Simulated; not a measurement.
# Angle-resolved view of trilayer T-MoS2, part 2 of 3

Wanted: the bands by layer, the work function or ionisation potential, and valence spectra of trilayer T-MoS2.

DFT, LDA, plane-wave PAW, default files, scalar-relativistic.

So far, work function, upper face (eV): step 3 (relaxation) 5.38.

## (4) Layer-resolved bands, DOS and potential

This is the main run. States are solved along the surface zone's path and weighed by where they lie along the normal, since photoemission sees the top layers.

Contents of input.yaml:

```yaml
crystal:
  lattice:
    - [3.1709999998, 0.0, 0.0]
    - [-1.5854999999, 2.7461665552, 0.0]
    - [0.0, 0.0, 30.2874916668]
  atoms:
    - { symbol: S, position: [0.6666666667, 0.3333333333, 0.735564124] }
    - { symbol: Mo, position: [0.0, 0.0, 0.68442356] }
    - { symbol: S, position: [0.3333333333, 0.6666666667, 0.63314779] }
    - { symbol: S, position: [0.0, 0.0, 0.5511813047] }
    - { symbol: Mo, position: [0.3333333333, 0.6666666667, 0.5] }
    - { symbol: S, position: [0.6666666667, 0.3333333333, 0.4488186953] }
    - { symbol: S, position: [0.3333333333, 0.6666666667, 0.36685221] }
    - { symbol: Mo, position: [0.6666666667, 0.3333333333, 0.31557644] }
    - { symbol: S, position: [0.0, 0.0, 0.264435876] }
kpoints:
  mp_grid: { grid: [12, 12, 1] }
scf:
  occupations: { method: fermi_dirac, width: 0.02 }
  n_extra_bands: 10
hamiltonian:
  xc: lda
  pseudopotentials: { kind: paw }
output:
  forces: true
  write_potential: true
  volumetric_format: []
  efg: { contact_densities: true }
  dos:
    projected: true
    de: 0.05
    e_range: [-30, 12]
    method: { smearing: { sigma: 0.12, scheme: gaussian } }
  eigenstates:
    kpoints:
      - [0.33333333, 0.33333333, 0.0]
      - [0.31666667, 0.31666667, 0.0]
      - [0.3, 0.3, 0.0]
      - [0.28333333, 0.28333333, 0.0]
      - [0.26666667, 0.26666667, 0.0]
      - [0.25, 0.25, 0.0]
      # [... 40 more points ...]
      - [0.36666667, 0.26666667, 0.0]
      - [0.35, 0.3, 0.0]
    e_range: [-8.0, 6.0]
    unfold:
      supercell_matrix: [[1, 0, 0], [0, 1, 0], [0, 0, 1]]
      layers:
        axis: 3
        edges: [0.132368, 0.341214, 0.423221, 0.576779, 0.658785, 0.867631]
```

Command:

```
$ dft run input.yaml --threads 4 --pin off --max-ram 8192MiB --backend cpu --events-out ev --progress --plain --runs-dir out
```

Numbers of over 12 decimals in the logs are rounded to 6 here.

The program printed:

```text
[...]
Crystal: 9 atoms, lattice volume = 263.746 Å³
Basis set: ecut = 420 eV, 5141 PW (Γ)
Bands: 49, of which v1, the nominal top of the filled ones, is band 39 counted from 1 (38 counted from 0)
Symmetry: 12 space group operations
[...]
k-points: 19 of 144
[...]
SCF iter   1: F=—  HF=-19751.983412 eV  |F-HF|=—  |Δ(HF+E_count)|=         —  Δρ=5.50e-3  dr2=1.39e-1  ethr=1.77e-3  ⟨swp⟩=9.9  Hψ=4799  notcnv=0
[...]
SCF iter   7: F=-19751.972039 eV  HF=-19751.972039 eV  |F-HF|=5.45e-9  |Δ(HF+E_count)|=   3.18e-8  Δρ=1.57e-6  dr2=1.06e-8  ethr=1.28e-10  ⟨swp⟩=17.6  Hψ=7931  notcnv=0
SCF 1 converged in 7 iterations: F = -19751.972039 eV  dr2 = 1.06e-8
[...]
SCF converged after 7 iterations
Free energy (F): -19751.972039 eV
[...]
Internal energy: -19751.967439 eV  (E = F + TS)
E sigma→0 (E₀):  -19751.969739 eV
Entropy (-TS):   -0.004600 eV (-0.511 meV/atom)
Fermi energy:    4.506558 eV
[...]
--- Forces (eV/Å), atoms counted from 1 ---
  atom   1  S     -0.00000000    -0.00000000     0.12482887
  atom   2  Mo     0.00000000    -0.00000000     0.11018135
  atom   3  S      0.00000000    -0.00000000     0.03130327
  atom   4  S     -0.00000000     0.00000000    -0.00678402
  atom   5  Mo     0.00000000     0.00000000     0.00000000
  atom   6  S      0.00000000    -0.00000000     0.00678402
  atom   7  S     -0.00000000     0.00000000    -0.03130327
  atom   8  Mo     0.00000000     0.00000000    -0.11018135
  atom   9  S     -0.00000000     0.00000000    -0.12482887
  max |Σ_I F_I| component: 2.78e-17 eV/Å
[...]
atom   1  S  V_zz =    -6.373060   η = 0.0000   by run symmetry: allowed
            electrostatic potential = -1630.018685 V   contact ρ = 19608.034721 e/Å³
  atom   2  Mo V_zz =   -10.810976   η = 0.0000   by run symmetry: allowed
            electrostatic potential = -6344.521562 V   contact ρ = 592712.596577 e/Å³
  atom   3  S  V_zz =    -3.361474   η = 0.0000   by run symmetry: allowed
            electrostatic potential = -1629.928103 V   contact ρ = 19608.867446 e/Å³
  atom   4  S  V_zz =    -3.539664   η = 0.0000   by run symmetry: allowed
            electrostatic potential = -1629.958220 V   contact ρ = 19608.645506 e/Å³
  atom   5  Mo V_zz =   -10.557822   η = 0.0000   by run symmetry: allowed
            electrostatic potential = -6344.567254 V   contact ρ = 592712.020699 e/Å³
  atom   6  S  V_zz =    -3.539664   η = 0.0000   by run symmetry: allowed
            electrostatic potential = -1629.958220 V   contact ρ = 19608.645506 e/Å³
  atom   7  S  V_zz =    -3.361474   η = 0.0000   by run symmetry: allowed
            electrostatic potential = -1629.928103 V   contact ρ = 19608.867446 e/Å³
  atom   8  Mo V_zz =   -10.810976   η = 0.0000   by run symmetry: allowed
            electrostatic potential = -6344.521562 V   contact ρ = 592712.596577 e/Å³
  atom   9  S  V_zz =    -6.373060   η = 0.0000   by run symmetry: allowed
            electrostatic potential = -1630.018685 V   contact ρ = 19608.034721 e/Å³
--- Band table (eV; the first three rows and the last of 19) ---
  k-point 0: bands = [... 35 lower, 3.5856, 3.5856, 4.1243, 4.1243, 4.2752, 4.2752, 4.3739, 4.3946, ... 6 higher]
  k-point 1: bands = [... 35 lower, 3.2131, 3.4546, 3.9313, 3.9947, 4.5417, 4.5569, 4.6678, 4.7865, ... 6 higher]
  k-point 2: bands = [... 35 lower, 2.9624, 3.3535, 3.5449, 3.7094, 4.7588, 4.9704, 5.0950, 5.1127, ... 6 higher]
  k-point 18: bands = [... 35 lower, 1.5296, 4.6797, 4.6797, 5.0510, 5.1024, 5.2866, 5.2866, 5.3253, ... 6 higher]
```

Elapsed: 18 s, on 4 threads of Arm Neoverse V1, shared host; peak memory 0.81 GiB.

Numbers from this step:

```
free energy             : -19751.9720 eV
energy at zero smearing : -19751.9697 eV
DOS at the Fermi level  : 3.688 states/eV/cell
```

A(k,E), total over k along the path and E. Zero: Fermi level.

Ten even steps from '0' (0.1 eV⁻¹) to '9' (9.5 eV⁻¹), each cell a mean:
```
121112233310001332200000022231
002222210000000000000123321100
014565310000000000112332344200
341001232100000123456555555763
952211234431013566542100001259
456532233576567421000000000134
012464211137973100000000001320
000003444334953431000000023100
000000012259597334321122320000
000001244582226665567765300000
000122212520002446743333321000
112222126411111321143345553211
443322574111011231002221134344
444456522323332366432110014544
344664243358985324456666655433
324433543331013333422223333433
255325422210000222332222223452
964454222111011122342233444469
654543321100110011234321111256
012100012111111111113310012420
000000000111111100000233342000
000000000000000000000001100000
```
Columns: k along the path (Å⁻¹) from 0 to 3.13; rows upwards: E (eV) from -7.7 to 2.75.

A(k,E), top over k along the path and E. Zero: Fermi level.

Ten even steps from '0' (0.02 eV⁻¹) to '9' (2.66 eV⁻¹), each cell a mean:
```
122111233210001332100000012221
002232210000000000000123311100
015665210000000000012443345200
341001232100000013467655556763
952111124420002466542100001259
357532233454345321000000000133
001354210124652000000000001310
000002443324852321000000022100
000000011259696333211111220000
000000133472225654566554200000
000012211520001335532233310000
001111015311111210132233442100
222221463110001120001110133222
554335422322322355322100013455
445774133247885213335554434444
223222432231012322422233333322
122114432210000222342223222221
754454333211011233332122233347
333321111100110011123210000133
001000001112121110001200002210
000000000000000000000122221000
000000000000000000000000000000
```
Columns: k along the path (Å⁻¹) from 0 to 3.13; rows upwards: E (eV) from -7.7 to 2.75.

A(k,E), middle over k along the path and E. Zero: Fermi level.

Values in eV⁻¹, 12 rows by 16 columns, each cell a mean:
```
0.47 0.47 0.63 0.72 0.64 0.35 0.10 0.22 0.56 0.46 0.18 0.30 0.61 0.71 0.65 0.52
0.62 1.18 1.26 1.01 0.60 0.18 0.07 0.10 0.34 0.68 0.94 1.38 1.34 1.45 1.37 0.54
1.88 0.94 0.60 0.72 1.21 1.37 0.69 1.09 1.56 1.34 1.09 0.52 0.28 0.38 0.75 1.94
0.62 1.09 1.34 0.95 0.80 1.36 2.31 1.78 0.58 0.16 0.09 0.07 0.07 0.20 0.74 0.63
0.06 0.08 0.18 0.62 0.82 1.34 2.32 2.04 1.23 0.89 0.63 0.57 0.58 0.77 0.30 0.06
0.08 0.20 0.54 0.85 1.11 1.43 0.35 0.75 1.52 1.86 1.62 1.49 1.43 0.70 0.24 0.08
1.22 0.84 0.62 1.02 1.52 0.64 0.31 0.45 0.94 0.40 0.82 0.95 0.99 1.18 0.94 1.22
0.64 1.25 1.76 1.33 1.12 1.24 2.01 1.56 1.24 1.60 1.40 1.24 0.87 1.13 1.23 0.65
1.09 1.39 1.18 1.60 1.13 0.89 0.43 0.72 0.94 1.22 0.72 0.77 1.07 0.94 1.27 1.10
2.08 1.30 1.17 0.55 0.32 0.42 0.38 0.39 0.43 0.47 1.11 0.69 0.97 1.12 1.27 2.02
1.00 1.12 0.87 0.78 0.67 0.24 0.17 0.18 0.45 0.73 0.85 1.06 0.37 0.43 0.93 1.03
0.06 0.07 0.05 0.04 0.09 0.38 0.44 0.43 0.23 0.05 0.06 0.40 0.86 0.73 0.27 0.06
```
Columns: k along the path (Å⁻¹) from 0 to 3.13; rows upwards: E (eV) from -7.7 to 2.75.

Peaks of A(k,E) at the labelled points: for each region the eleven nearest the zero at most, each over 6 % of that point's highest, and the highest may be left out; weight and spread sum the levels within three half widths or 0.3 eV, so near peaks share levels. Peaks of the spectral function, the first 40 of 75 rows:

| point | weight on | E (eV) | A (1/eV) | weight near the peak | rms spread of levels (eV) |
| --- | --- | --- | --- | --- | --- |
| K | total | -5.52 | 9.533 | 6 | 0.099 |
| K | total | -4.84 | 3.998 | 1 | 0 |
| K | total | -4.4 | 7.02 | 2 | 0 |
| K | total | -3.82 | 8.677 | 3 | 0.044 |
| K | total | -3.18 | 7.346 | 3 | 0.096 |
| K | total | -3 | 4.762 | 3 | 0.096 |
| K | total | 0.18 | 7.16 | 2 | 0 |
| K | total | 0.6 | 8.867 | 7 | 0.117 |
| K | total | 0.82 | 15.32 | 7 | 0.117 |
| K | top | -5.72 | 4.418 | 1.55 | 0.071 |
| K | top | -4.84 | 0.528 | 0.107 | 0 |
| K | top | -4.4 | 1.745 | 0.496 | 0 |
| K | top | -3.84 | 3.538 | 1.167 | 0.034 |
| K | top | -3.18 | 0.898 | 0.339 | 0.097 |
| K | top | 0.18 | 1.442 | 0.368 | 0 |
| K | top | 0.58 | 3.232 | 2.101 | 0.12 |
| K | top | 0.78 | 4.086 | 2.101 | 0.12 |
| K | middle | -6.08 | 3.372 | 1.633 | 0.122 |
| K | middle | -5.84 | 3.286 | 1.884 | 0.147 |
| K | middle | -5.5 | 3.731 | 1.28 | 0.082 |
| K | middle | -4.84 | 1.48 | 0.385 | 0 |
| K | middle | -4.4 | 2.404 | 0.707 | 0 |
| K | middle | -3.74 | 0.756 | 0.177 | 0.004 |
| K | middle | -3.18 | 2.938 | 1.343 | 0.1 |
| K | middle | -3 | 2.286 | 1.343 | 0.1 |
| K | middle | 0.18 | 2.885 | 0.859 | 0 |
| K | middle | 0.84 | 5.986 | 1.987 | 0.047 |
| Γ | total | -7.28 | 3.305 | 1 | 0 |
| Γ | total | -6.64 | 3.36 | 1 | 0 |
| Γ | total | -5.86 | 3.327 | 1 | 0 |
| Γ | total | -4.02 | 19.62 | 7 | 0.047 |
| Γ | total | -2.86 | 3.485 | 1 | 0 |
| Γ | total | -1.72 | 3.726 | 1 | 0 |
| Γ | total | -0.96 | 20.32 | 7 | 0.045 |
| Γ | total | -0.14 | 14.05 | 7 | 0.109 |
| Γ | total | 0.22 | 4.581 | 1 | 0 |
| Γ | top | -7.28 | 0.496 | 0.144 | 0 |
| Γ | top | -6.64 | 1.098 | 0.333 | 0 |
| Γ | top | -5.86 | 0.86 | 0.258 | 0 |
| Γ | top | -4.02 | 5.128 | 1.776 | 0.043 |

The DOS has structure finer than the step of the table below, so its rows give means over 0.5 eV, whole bins alone (the curve runs from -17.1 to 2.52 eV). Peaks (eV: height): total -13.18: 10.3, -5.47: 9.10, -3.98: 11.6, -2.48: 8.36; S 3p -5.47: 5.90, -4.17: 6.01, -2.77: 5.29, -2.48: 5.97; Mo 4d -3.98: 5.07, -0.97: 3.49, 1.02: 5.93, 1.73: 6.33; S 3s -13.18: 8.04; Mo 5p* -5.47: 0.195, -4.28: 0.177, -2.48: 0.201, 0.62: 0.156.

* holds the states left over by the projection beside any projected weight of its own. Table of DOS by E, zero at the Fermi level; means over each step; values in states/eV/cell:

| E (eV) | total | S 3p | Mo 4d | S 3s | Mo 5p* | Mo 5s |
| --- | --- | --- | --- | --- | --- | --- |
| -16.0 | 0 | 0 | 0 | 0 | 0 | 0 |
| -15.5 | 0.0769 | 6.2e-4 | 2.9e-4 | 0.0423 | 1.2e-4 | 0.0336 |
| -15.0 | 0.780 | 0.0163 | 0.00511 | 0.455 | 0.00305 | 0.300 |
| -14.5 | 1.54 | 0.0595 | 0.0263 | 0.968 | 0.0104 | 0.479 |
| -14.0 | 2.76 | 0.124 | 0.157 | 2.02 | 0.0266 | 0.431 |
| -13.5 | 7.04 | 0.227 | 0.964 | 5.39 | 0.0560 | 0.397 |
| -13.0 | 8.37 | 0.226 | 1.11 | 6.70 | 0.0770 | 0.236 |
| -12.5 | 3.43 | 0.0834 | 0.219 | 3.03 | 0.0429 | 0.0482 |
| -12.0 | 0.00662 | 2.1e-4 | 1.1e-4 | 0.00616 | 9.7e-5 | 2.6e-5 |
| -11.5 | 0 | 0 | 0 | 0 | 0 | 0 |
| -11.0 | 0 | 0 | 0 | 0 | 0 | 0 |
| -10.5 | 0 | 0 | 0 | 0 | 0 | 0 |
| -10.0 | 0 | 0 | 0 | 0 | 0 | 0 |
| -9.5 | 0 | 0 | 0 | 0 | 0 | 0 |
| -9.0 | 0 | 0 | 0 | 0 | 0 | 0 |
| -8.5 | 0 | 0 | 0 | 0 | 0 | 0 |
| -8.0 | 0 | 0 | 0 | 0 | 0 | 0 |
| -7.5 | 0.195 | 0.123 | 0.0533 | 0.00262 | 0.00143 | 0.0142 |
| -7.0 | 2.05 | 1.29 | 0.572 | 0.0347 | 0.0183 | 0.137 |
| -6.5 | 5.14 | 3.31 | 1.46 | 0.102 | 0.0535 | 0.208 |
| -6.0 | 5.98 | 4.03 | 1.61 | 0.118 | 0.0843 | 0.148 |
| -5.5 | 7.48 | 4.90 | 2.14 | 0.171 | 0.152 | 0.123 |
| -5.0 | 6.58 | 3.98 | 2.13 | 0.236 | 0.122 | 0.110 |
| -4.5 | 7.20 | 4.05 | 2.61 | 0.299 | 0.133 | 0.104 |
| -4.0 | 10.7 | 5.63 | 4.43 | 0.361 | 0.167 | 0.0922 |
| -3.5 | 6.49 | 3.78 | 2.13 | 0.376 | 0.144 | 0.0606 |
| -3.0 | 6.19 | 4.30 | 1.36 | 0.305 | 0.162 | 0.0585 |
| -2.5 | 6.82 | 4.86 | 1.50 | 0.241 | 0.167 | 0.0480 |
| -2.0 | 5.46 | 3.67 | 1.56 | 0.0949 | 0.121 | 0.0123 |
| -1.5 | 3.89 | 2.15 | 1.58 | 0.0594 | 0.0852 | 0.0125 |
| -1.0 | 4.93 | 1.88 | 2.86 | 0.0660 | 0.106 | 0.0167 |
| -0.5 | 3.62 | 1.44 | 2.03 | 0.0494 | 0.0786 | 0.0164 |
| 0.0 | 3.76 | 1.72 | 1.91 | 0.0290 | 0.0817 | 0.0173 |
| 0.5 | 6.42 | 2.67 | 3.53 | 0.0545 | 0.120 | 0.0457 |
| 1.0 | 6.91 | 1.79 | 4.93 | 0.0406 | 0.0889 | 0.0591 |
| 1.5 | 6.20 | 1.30 | 4.59 | 0.0397 | 0.0957 | 0.170 |
| 2.0 | 3.34 | 0.823 | 2.23 | 0.0434 | 0.170 | 0.0762 |

This run's widths, added to any smearing of the DOS itself: Gaussian 0.45 eV, Lorentzian 0.2 eV plus 0.03 an eV of depth. The intensity by binding energy, zero at the Fermi level; values in % of the maximum within 13 eV:

| binding energy (eV) | 21.2 eV | 150 eV | 900 eV | 1486.7 eV | 9251.7 eV |
| --- | --- | --- | --- | --- | --- |
| -1 | 1.86 | 1.74 | 1.85 | 1.36 | 0.353 |
| 0 | 19.4 | 14.4 | 18.5 | 13.3 | 2.28 |
| 1 | 57.7 | 41.5 | 55.2 | 39.8 | 6.90 |
| 2 | 56.0 | 62.9 | 50.8 | 35.9 | 7.52 |
| 3 | 61.4 | 76.3 | 57.9 | 41.8 | 11.9 |
| 4 | 99.0 | 97.6 | 95.0 | 68.8 | 16.6 |
| 5 | 68.8 | 74.3 | 65.0 | 46.9 | 11.9 |
| 6 | 57.4 | 63.8 | 52.9 | 37.6 | 9.31 |
| 7 | 21.8 | 23.1 | 21.0 | 15.3 | 4.63 |
| 8 | 3.22 | 3.99 | 3.74 | 2.89 | 1.31 |
| 9 | 1.37 | 2.36 | 2.39 | 2.04 | 1.38 |
| 10 | 0.815 | 2.45 | 2.71 | 2.51 | 2.13 |
| 11 | 0.552 | 4.13 | 4.86 | 4.73 | 4.53 |
| 12 | - | 16.6 | 19.9 | 19.9 | 20.0 |
| 13 | - | 82.3 | 102 | 102 | 102 |
| 14 | - | 40.8 | 51.1 | 51.7 | 54.4 |
| 15 | - | 11.3 | 14.7 | 15.2 | 17.4 |
| 16 | - | 2.97 | 3.74 | 3.78 | 4.06 |
| 17 | - | 1.44 | 1.76 | 1.75 | 1.79 |

Maxima picked by a test of local sharpness, so broad peaks and shoulders can be missing; peaks within 0.45 eV of a curve's cut are left out. Valence peaks, by row:

| photon energy (eV) | binding energy (eV) | height (% of the maximum within 13 eV) | main shell | its share (%) |
| --- | --- | --- | --- | --- |
| 21.2 | 5.45 | 69.53 | S 3p | 51.56 |
| 21.2 | 4.05 | 100 | Mo 4d | 58.85 |
| 21.2 | 2.65 | 63.4 | S 3p | 59.24 |
| 21.2 | 1 | 57.88 | Mo 4d | 72.49 |
| 150 | 13.15 | 84.72 | S 3s | 92.24 |
| 150 | 5.5 | 80.69 | S 3p | 85.03 |
| 150 | 4.15 | 100 | S 3p | 78.71 |
| 150 | 2.7 | 81.92 | S 3p | 86.58 |
| 900 | 13.15 | 105.5 | S 3s | 85.63 |
| 900 | 4.05 | 95.76 | Mo 4d | 62.07 |
| 900 | 1 | 55.38 | Mo 4d | 76.62 |
| 1487 | 13.15 | 105.3 | S 3s | 89.09 |
| 1487 | 4.05 | 69.28 | Mo 4d | 63.04 |
| 1487 | 0.95 | 39.99 | Mo 4d | 78.47 |
| 9252 | 13.15 | 104.9 | S 3s | 95.85 |
| 9252 | 4.05 | 16.67 | S 3s | 44.25 |
| 9252 | 0.95 | 6.942 | Mo 4d | 58.92 |

The planar mean, electrostatic potential oscillates, so the rows of the table below give means over windows of 1.82 Å about each position, cut where the curve ends. Its maxima inside the range that stand out by 2 % of the span (Å: eV): 8.7: -7.04, 10.5: -7.08, 12.3: 3.31, 14.3: -7.12, 16.0: -7.12, 17.9: 3.31, 19.8: -7.08, 21.6: -7.04. Its minima: 8.1: -8.64, 9.5: -19.5, 10.9: -8.65, 13.7: -8.63, 15.1: -19.4, 16.5: -8.63, 19.4: -8.65, 20.8: -19.5, 22.2: -8.64.

From the Fermi level. The planar mean, electrostatic potential by z; means over each step:

| z (Å) | planar mean, electrostatic potential (eV) |
| --- | --- |
| 0.91 | 5.38 |
| 2.73 | 5.38 |
| 4.55 | 5.38 |
| 6.37 | 4.44 |
| 8.19 | -7.34 |
| 10.01 | -12.9 |
| 11.83 | -1.93 |
| 13.65 | -6.50 |
| 15.47 | -13.2 |
| 17.29 | -2.63 |
| 19.11 | -5.74 |
| 20.93 | -13.3 |
| 22.75 | -3.09 |
| 24.57 | 5.26 |
| 26.39 | 5.38 |
| 28.21 | 5.38 |
| 30.03 | 5.38 |

[end of part 2 of 3]

[Logs are printed without paths, hosts, clocks, repeated set-up lines and the standing remarks that a program may print on its own settings, such as how far it seeks lower states.]

[Hosts, paths, dates, database ids (printed as entryN), source tags and the programs' standing remarks are cut or masked in the printed files.]

[Maps of the electrostatic potential energy from the program leave out the sawtooth potential of an applied field or a dipole correction, so their vacuum need not be flat; work functions include it.]
